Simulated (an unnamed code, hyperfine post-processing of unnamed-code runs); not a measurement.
# Fermi-contact shifts in LiFeSi2O6, part 2 of 2

Wanted: contact shifts and dipolar anisotropies of 7Li, 29Si and 17O in paramagnetic LiFeSi2O6 at 320 K.

DFT, PBEsol+U, plane-wave PAW, default files, collinear spin, scalar-relativistic.

So far. Step 2 (The ferromagnetic state): Spin density in the bc plane at fractional x = 0.631, with atoms of Fe and Si and O and Li within 0.2 Å of it.

### 3. One ion reversed at a time

Above the ordering point the moments are not free: their couplings set the Weiss constant, which scales every shift. Reversing one ion measures these couplings, and shows at once how much of each shift that ion sends.

Input file input.yaml:

```yaml
crystal:
  lattice:
    - [5.114684, 0.0, 0.0]
    - [0.104176, 7.85761, 0.0]
    - [0.072163, 3.716096, 8.074541]
  atoms:
    - { symbol: Fe, position: [0.6494565167, 0.0921279038, 0.89530605], spin: -3.7 }
    - { symbol: Fe, position: [0.1319309098, 0.0640480846, 0.3754342065], spin: 3.7 }
    - { symbol: Si, position: [0.680646236, 0.5154978918, 0.8875444588] }
    - { symbol: Si, position: [0.6311821087, 0.9264849204, 0.6174913431] }
    - { symbol: Si, position: [0.1503040187, 0.8952046816, 0.1060643368] }
    - { symbol: Si, position: [0.1742745727, 0.5020397584, 0.0981632053] }
    - { symbol: O, position: [0.9615032088, 0.559851885, 0.9486689814] }
    - { symbol: O, position: [0.5949097675, 0.7025424808, 0.7257212881] }
    - { symbol: O, position: [0.2945935247, 0.0169584647, 0.9281297008] }
    - { symbol: O, position: [0.7021862066, 0.3401849507, 0.8382982579] }
    - { symbol: O, position: [0.8004301623, 0.9563096049, 0.4517649742] }
    - { symbol: O, position: [0.7746180274, 0.0241331279, 0.7254042041] }
    - { symbol: O, position: [0.2830758847, 0.9400081111, 0.2523776511] }
    - { symbol: O, position: [0.3390700252, 0.0182212388, 0.5637808124] }
    - { symbol: O, position: [0.8381746529, 0.9484342683, 0.0925548217] }
    - { symbol: O, position: [0.1911286476, 0.6725301227, 0.1570658153] }
    - { symbol: O, position: [0.0897789446, 0.3142401852, 0.2535859634] }
    - { symbol: O, position: [0.4622342808, 0.4746446886, 0.0321935283] }
    - { symbol: Li, position: [0.1377084573, 0.0433593237, 0.7284487757] }
    - { symbol: Li, position: [0.6442958468, 0.8941773071, 0.289503625] }
magnetization:
  spin_polarized: true
kpoints:
  mp_grid: { grid: [5, 3, 3] }
scf:
  lower_state_search: "off"
  occupations: { method: fermi_dirac, width: 0.02 }
hamiltonian:
  xc: pbesol
  hubbard: [{ species: Fe, l: d, u_eff: 4 }]
output:
  efg:
    contact_densities: true
    quadrupole_moments_barn: { O: -0.02558, Li: -0.0401 }
  forces: false
```

Run with:

```sh
> dft run input.yaml --threads 4 --pin off --max-ram 16384MiB --backend cpu --events-out ev --progress --plain --runs-dir out
```

What it wrote:

```text
[a pick of lines, long numbers rounded; other set-up, energy and force rows are left out]
[...]
atom   1  Fe V_zz =    -6.037605   η = 0.3082   by run symmetry: allowed
[...]
atom   2  Fe V_zz =    -5.232476   η = 0.1404   by run symmetry: allowed
[...]
atom   3  Si V_zz =    -1.541324   η = 0.3459   by run symmetry: allowed
[...]
atom   4  Si V_zz =    +0.489142   η = 0.4343   by run symmetry: allowed
[...]
atom   5  Si V_zz =    +0.409263   η = 0.2115   by run symmetry: allowed
[...]
atom   6  Si V_zz =    -1.496692   η = 0.2874   by run symmetry: allowed
[...]
atom   7  O  V_zz =    +9.298210   η = 0.1818   by run symmetry: allowed   C_q = -5.7511 MHz
[...]
atom   8  O  V_zz =    +9.197248   η = 0.1406   by run symmetry: allowed   C_q = -5.6887 MHz
[...]
atom   9  O  V_zz =    +5.819173   η = 0.7373   by run symmetry: allowed   C_q = -3.5993 MHz
[...]
atom  10  O  V_zz =    +6.815173   η = 0.1166   by run symmetry: allowed   C_q = -4.2153 MHz
[...]
atom  11  O  V_zz =    +6.069299   η = 0.7357   by run symmetry: allowed   C_q = -3.7540 MHz
[...]
atom  12  O  V_zz =    +6.388363   η = 0.5652   by run symmetry: allowed   C_q = -3.9513 MHz
[...]
atom  13  O  V_zz =    +5.946810   η = 0.6594   by run symmetry: allowed   C_q = -3.6782 MHz
[...]
atom  14  O  V_zz =    +6.221229   η = 0.6511   by run symmetry: allowed   C_q = -3.8480 MHz
[...]
atom  15  O  V_zz =    +5.827045   η = 0.7502   by run symmetry: allowed   C_q = -3.6042 MHz
[...]
atom  16  O  V_zz =    +9.162351   η = 0.1693   by run symmetry: allowed   C_q = -5.6671 MHz
[...]
atom  17  O  V_zz =    +6.705938   η = 0.1300   by run symmetry: allowed   C_q = -4.1478 MHz
[...]
atom  18  O  V_zz =    +9.615705   η = 0.1105   by run symmetry: allowed   C_q = -5.9475 MHz
[...]
atom  19  Li V_zz =    +0.322640   η = 0.0822   by run symmetry: allowed   C_q = -0.3128 MHz
[...]
atom  20  Li V_zz =    +0.301503   η = 0.1379   by run symmetry: allowed   C_q = -0.2923 MHz
[...]
Occupation matrices written to <dir>
```

Elapsed: 81 s, on 4 threads of Arm Neoverse V1, shared host; peak memory 1.7 GiB; 5.3 min of CPU time.

The parallel state has -18532.2726 eV at zero smearing. Each flip reverses one ion with all its periodic images. It gives an energy and, by half the change of the contact field, the share of that set of ions in each shift at 320 K (ppm; atoms of one site can get unlike shares):

| atom reversed | energy (eV) | change (meV) | Li(1) | Li(2) | Si(1) | Si(2) | Si(3) | Si(4) | O(1) |
| --- | --- | --- | --- | --- | --- | --- | --- | --- | --- |
| Fe1 | -18532.2780 | -5.4 | 358 | 462 | 9500 | 5220 | 9000 | 155 | 907 |
| Fe2 | -18532.2780 | -5.4 | 404 | 513 | 540 | 10700 | 5650 | 10600 | 655 |

In mean-field theory Θ = ΔE (S + 1) / (6 S k_B), as a plain mean over the flips, not weighted by how often each ion occurs: Θ = -15 K. Couplings between an ion and its own images are missing, and in this cell images lie no farther than 1.2 times the shortest distance between magnetic ions, so couplings that may matter are lost and this Θ is not relied on. Θ = 0 is used for the shifts.

### 4. The ladder of functionals

Spin transfer to the ligands hangs on how far the functional delocalises the open shell, so other levels show how much the fields depend on it.

Contact fields (T) with all moments parallel; times on 4 threads of Arm Neoverse V1, shared host.

| level | moment (μB) | time | Li(1) | Li(2) | Si(1) | Si(2) | Si(3) | Si(4) |
| --- | --- | --- | --- | --- | --- | --- | --- | --- |
| PBEsol +U Fe 4 eV | 10.00 | 1.7 min | 0.156 | 0.199 | 2.05 | 3.25 | 2.99 | 2.20 |
| PBEsol +U Fe 2.5 eV | 10.00 | 62 s | 0.170 | 0.217 | 2.17 | 3.45 | 3.17 | 2.33 |

### 5. From fields to shifts

The shift is δ = B · g μB (S + 1) / (3 k_B (T − Θ)) with g = 2; at 320 K and Θ = 0 K one tesla gives 4898 ppm. The anisotropy is a sum over point dipoles on the Fe ions, scaled alike; on atoms bound to Fe, spin in their own p shell adds an anisotropy that this leaves out.

| site | nucleus | δ_iso (ppm) | with the calculated Θ | reduced anisotropy (ppm) | asymmetry |
| --- | --- | --- | --- | --- | --- |
| Li(1) | 7Li | 762 | 729 | -2410 | 0.21 |
| Li(2) | 7Li | 975 | 933 | -1110 | 0.47 |
| Si(1) | 29Si | 10000 | 9600 | 1470 | 0.12 |
| Si(2) | 29Si | 15900 | 15200 | -1380 | 0.25 |
| Si(3) | 29Si | 14600 | 14000 | -979 | 0.38 |
| Si(4) | 29Si | 10800 | 10300 | 1430 | 0.05 |
| O(1) | 17O | 1560 | 1490 | 995 | 0.16 |
| O(2) | 17O | 3870 | 3700 | 734 | 0.34 |
| O(3) | 17O | 21500 | 20600 | 7190 | 0.14 |
| O(4) | 17O | 26100 | 25000 | 7300 | 0.01 |
| O(5) | 17O | 23300 | 22300 | 6800 | 0.10 |
| O(6) | 17O | 23000 | 22000 | 7160 | 0.14 |
| O(7) | 17O | 22300 | 21400 | 6540 | 0.05 |
| O(8) | 17O | 23200 | 22200 | 7200 | 0.16 |
| O(9) | 17O | 23300 | 22300 | 6520 | 0.04 |
| O(10) | 17O | 4630 | 4430 | 954 | 0.19 |
| O(11) | 17O | 27900 | 26700 | 7290 | 0.01 |
| O(12) | 17O | 1560 | 1490 | 925 | 0.51 |

The reduced anisotropy is δ_zz − δ_iso, with zz the principal value farthest from δ_iso. The Weiss constant adds its own doubt: exchange couplings from semilocal functionals with a U can miss even their sign, and a Θ lower by 100 K would lower every shift by 24 %.

7Li MAS at 7.05 T (116.7 MHz), 30 kHz, 320 K; contact and dipolar shift alone, no orbital or quadrupolar part; lines under 1.5 % of the strongest are left out. NMR lines, with heights relative to the strongest:

| position (ppm) | label | intensity |
| --- | --- | --- |
| -1809.2 | Li(1) -10 | 2.5 |
| -1552.1 | Li(1) -9 | 5.9 |
| -1294.9 | Li(1) -8 | 12 |
| -1037.8 | Li(1) -7 | 17 |
| -780.6 | Li(1) -6 | 20 |
| -523.5 | Li(1) -5 | 15 |
| -310.8 | Li(2) -5 | 4.1 |
| -266.3 | Li(1) -4 | 15 |
| -53.7 | Li(2) -4 | 13 |
| -9.2 | Li(1) -3 | 17 |
| 203.5 | Li(2) -3 | 32 |
| 248.0 | Li(1) -2 | 24 |
| 460.6 | Li(2) -2 | 50 |
| 505.1 | Li(1) -1 | 21 |
| 717.8 | Li(2) -1 | 33 |
| 762.3 | Li(1) centre | 20 |
| 974.9 | Li(2) centre | 56 |
| 1019.4 | Li(1) +1 | 22 |
| 1232.1 | Li(2) +1 | 100 |
| 1276.5 | Li(1) +2 | 39 |
| 1489.2 | Li(2) +2 | 63 |
| 1533.7 | Li(1) +3 | 56 |
| 1746.3 | Li(2) +3 | 19 |
| 1790.8 | Li(1) +4 | 54 |
| 2003.5 | Li(2) +4 | 5.0 |
| 2048.0 | Li(1) +5 | 25 |
| 2305.1 | Li(1) +6 | 8.2 |
| 2562.3 | Li(1) +7 | 2.4 |

29Si MAS at 7.05 T (59.7 MHz), 30 kHz, 320 K; contact and dipolar shift alone, no orbital or quadrupolar part; lines under 1.5 % of the strongest are left out. Lines of the NMR spectrum (strongest = 100):

| position (ppm) | label | intensity |
| --- | --- | --- |
| 9035.1 | Si(1) -2 | 11 |
| 9537.7 | Si(1) -1 | 62 |
| 9790.6 | Si(4) -2 | 10 |
| 10040.4 | Si(1) centre | 54 |
| 10293.3 | Si(4) -1 | 61 |
| 10543.1 | Si(1) +1 | 23 |
| 10796.0 | Si(4) centre | 57 |
| 11045.7 | Si(1) +2 | 22 |
| 11298.6 | Si(4) +1 | 23 |
| 11548.4 | Si(1) +3 | 5.1 |
| 11801.3 | Si(4) +2 | 21 |
| 12304.0 | Si(4) +3 | 4.7 |
| 13644.4 | Si(3) -2 | 10 |
| 14147.1 | Si(3) -1 | 24 |
| 14413.1 | Si(2) -3 | 4.3 |
| 14649.8 | Si(3) centre | 100 |
| 14915.7 | Si(2) -2 | 20 |
| 15152.4 | Si(3) +1 | 39 |
| 15418.4 | Si(2) -1 | 25 |
| 15655.1 | Si(3) +2 | 4.1 |
| 15921.0 | Si(2) centre | 61 |
| 16423.7 | Si(2) +1 | 58 |
| 16926.4 | Si(2) +2 | 9.4 |

### 6. Results

| Quantity | Value |
| --- | --- |
| spin of Fe | 2.50 |
| Weiss constant, mean field (rough, not used) | -15 K |
| 7Li contact shift at 320 K, Θ = 0 K | 762, 975 ppm |
| 29Si contact shift at 320 K, Θ = 0 K | 10000, 15900, 14600, 10800 ppm |

At 320 K the Fe moments shift 7Li on Li(1) by 762 ppm, 7Li on Li(2) by 975 ppm, 29Si on Si(1) by 10000 ppm, 29Si on Si(2) by 15900 ppm, 29Si on Si(3) by 14600 ppm and 29Si on Si(4) by 10800 ppm, scaled with a pure Curie law. No measured Weiss constant is at hand, and the one from single flips is too rough to scale with, so the shifts are given for a pure Curie law; each 30 K of Θ would move them by about 9 %. The calculated Θ of -15 K would multiply them by 0.96. Over the levels shown that keep the moment, the field at Li(1) runs from 0.156 T (PBEsol +U Fe 4 eV) to 0.170 T (PBEsol +U Fe 2.5 eV). 1 further run of this session (trial settings, or flips that did not finish) is not shown. All this holds only well above the ordering temperature and the strongest exchange, neither of which is computed. The orbital (chemical) shift and the pseudocontact shift from g anisotropy are not included. For anions bound to the magnetic ion the point-dipole anisotropy lacks the spin in their own p orbitals, and their lines are broad and relax fast. On O(1), O(3), O(4), O(5), O(6) and O(7) and others total and valence fields differ by over a quarter of the total (by up to 0.45 times the total); that core part hangs on the functional and on the program's treatment of the cores, and where it exceeds the total neither size nor sign of the shift is settled. The dipole sum is for a spherical crystallite; bulk susceptibility, which broadens real lines, and quadrupolar couplings are left out.

[Logs are printed without paths, hosts, clocks, repeated set-up lines and the standing remarks that a program may print on its own settings, such as how far it seeks lower states.]

[Hosts, paths, dates, database ids (printed as entryN), source tags and the programs' standing remarks are cut or masked in the printed files.]
